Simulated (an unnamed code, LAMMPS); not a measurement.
# An extra electron or hole in a frame of aqueous Cd2+ and SO4 2-, 1.1 mol of salt per kg of water from 280 K (327 atoms): runs compared

Does an extra electron or hole in a frame of aqueous Cd2+ and SO4 2-, 1.1 mol of salt per kg of water from 280 K (327 atoms) stay spread out, or do the atoms trap it?

Computed with the unnamed code: Kohn-Sham DFT, PBEsol, PAW (set soft_2), plane waves.

### Step 1. The cell as built

The cell holds 327 atoms: 113 O, 2 S, 210 H and 2 Cd. Cell: a = 14.667 Å, b = 14.667 Å, c = 14.667 Å, α = 90.0°, β = 90.0°, γ = 90.0°. 105 H2O, 2 Cd2+, 2 SO4 2- placed at random, at 1.22 g/cm³; overlaps pushed apart, then 10 ps at 420 K with divalent ions of Li, Roberts, Chakravorty and Merz (J. Chem. Theory Comput. 9, 2733 (2013)); MMFF94 bonds, angles, torsions, charges and radii (Halgren, J. Comput. Chem. 17, 490 (1996)) in harmonic and 12-6 forms; SPC/E water (Berendsen, Grigera and Straatsma, J. Phys. Chem. 91, 6269 (1987)). Snapshot after 20 ps at 280 K and fixed volume.

Limits known from the start: The network of contacts between molecules at the start is that of the classical potential that made the cell, and needn't be the one that DFT or experiment would give. Sampling is at Γ alone, for a cell whose shortest periodic width is 15 Å. The liquid is relaxed first, so the results are those of a frozen frame at zero temperature.

### Step 2. The reference run

The reference is a single point at the end of the relaxation.

The charged cells start from the geometry of this run, on a uniform background, with spin and a narrow Fermi–Dirac smearing.

Its input, with most atom lines left out:

```yaml
crystal:
  lattice:
    - [14.66679, 0.0, 0.0]
    - [0.0, 14.66679, 0.0]
    - [0.0, 0.0, 14.66679]
  atoms:
    - { symbol: O, position: [0.33035, 0.91469, 0.31882] }
    - { symbol: S, position: [0.26412, 0.87495, 0.25431] }
    - { symbol: O, position: [0.17368, 0.92005, 0.2615] }
    - { symbol: O, position: [0.2513, 0.77408, 0.28082] }
    - { symbol: O, position: [0.30013, 0.87803, 0.15968] }
    - { symbol: O, position: [0.21525, 0.48152, 0.86196] }
    - { symbol: S, position: [0.31335, 0.51051, 0.86261] }
    [... atom lines 8 to 327 left out ...]
kpoints:
  mp_grid: { grid: [1, 1, 1] }
hamiltonian:
  xc: pbesol
scf:
  occupations: { method: fixed }
output:
  forces: true
  stress: true
  populations: true
  dos:
    method: { smearing: { sigma: 0.1 } }
    de: 0.1
    projected: { site_lists: { Cd: [Cd], H: [H], O: [O], S: [S] } }
  eigenvalues: true
  write_density: true
  write_potential: true
  volumetric_format: npy
  elf: true
```

* free energy per atom: -259.5254 eV/atom
* r.m.s. force component: 0.00667 eV/Å
* pressure: -0.376 GPa

Filled and empty levels are parted by 4.56 eV (at Γ alone); a semilocal functional tends to put such gaps too low. In a disordered cell it changes from sample to sample and from frame to frame.

### Step 3. The runs

Each row is one run, on 4 threads of AMD EPYC 9R14 (Zen 4), shared host. The free energy is the program's total, comparable only between runs with the same functional, potentials and atoms; between charge states it hangs on the program's zero of potential.

| run | atoms | outcome | ionic steps, all passes | free energy (eV) | time | host memory (GiB) |
| --- | --- | --- | --- | --- | --- | --- |
| Single point at the start | 327 | converged | - | -84839.540 | 35 s | 5.2 |
| Relaxation | 327 | converged | 60 | -84864.814 | 26 min | 5.2 |
| Single point at the relaxed geometry | 327 | converged | - | -84864.814 | 80 s | 5.9 |
| An extra electron, atoms held | 327 | converged | - | -84862.081 | 3.6 min | 10 |
| An extra electron, atoms relaxed | 327 | converged | 5 | -84862.119 | 6.3 min | 10 |
| An extra electron, levels at the relaxed geometry | 327 | converged | - | -84862.119 | 4.3 min | 10 |
| Neutral at the geometry of the electron | 327 | converged | - | -84864.760 | 75 s | 5.9 |
| An extra hole, atoms held | 327 | converged | - | -84862.667 | 7.5 min | 10 |
| An extra hole, atoms relaxed | 327 | cut at the time limit | 30 | -84863.113 | 58 min | 10 |

In some runs the program notes that the exchange-correlation potential is rough where the density is thin and starting moments were not kept.

### Step 4. Energies and spread of the extra charge

Energies are differences within one cell and functional; the shift is the gain plus the neutral cell's energy at the new geometry, that is how much cheaper the vertical process becomes there. The spread is the participation number of the site moments (1/Σw², over the spin inside atomic spheres), with the atom that holds the largest share and the spin that the spheres hold in all.

| carrier | charged less neutral, atoms held (eV) | gain on relaxing (eV) | neutral cell at that geometry, less the reference (eV) | shift of the vertical energy (eV) | spread, atoms held | spread, relaxed |
| --- | --- | --- | --- | --- | --- | --- |
| electron | 2.733 | 0.038 | 0.053 | 0.091 | - | - |
| hole * | 2.147 | 0.446 | - | - | 23; O1 12 % of 0.49 μB | - |

* The relaxation stopped at its limit.

### Step 5. Outcome

The extra electron gains 0.038 eV as the atoms relax: so small a gain shows no trapping at this level. The cell with the electron keeps a moment of only 0.00 μB where one unpaired electron should give 1 μB: the carrier is shared between both spins, which can hide trapping. The extra hole gains 0.45 eV as the atoms relax. With the atoms held, the spheres hold only 0.49 of the 0.99 μB, so the spread is read from a small part of the spin. Adding the two vertical energies gives 4.88 eV, against a gap of 4.56 eV in the neutral cell. The zero of the potential cancels in this sum; the excess isn't taken apart here: charging of a small cell, filling of bands on a coarse mesh and the attraction to the background can all enter.

**Limits.** Single energies of charged cells hang on the program's zero of potential. In the spin-polarised runs the search for a state of lower energy was switched off. No distortion was seeded, so a trapped state behind a barrier can't be found. Local and semilocal functionals favour spread-out charges, so trapping can be missed. The concentration wasn't checked against solubility and may exceed it. The reference functional has no dispersion term, which matters for the binding between molecules or layers. The density was typed from a rule of thumb and may lie off the real one at this temperature. Charged cells carry a uniform background, with no correction for images.

The DFT runs together took 1.8 h of wall time.

[Logs are printed without paths, hosts, clocks, repeated set-up lines and the standing remarks that a program may print on its own settings, such as how far it seeks lower states.]

[Hosts, paths, dates, database ids (printed as entryN), source tags and the programs' standing remarks are cut or masked in the printed files.]

[The MMFF94 radii named for the starting cell were scaled by 0.96; in molecules described by MMFF94, hydrogen bound to N, O or S took a small fixed 12-6 site in their place.]
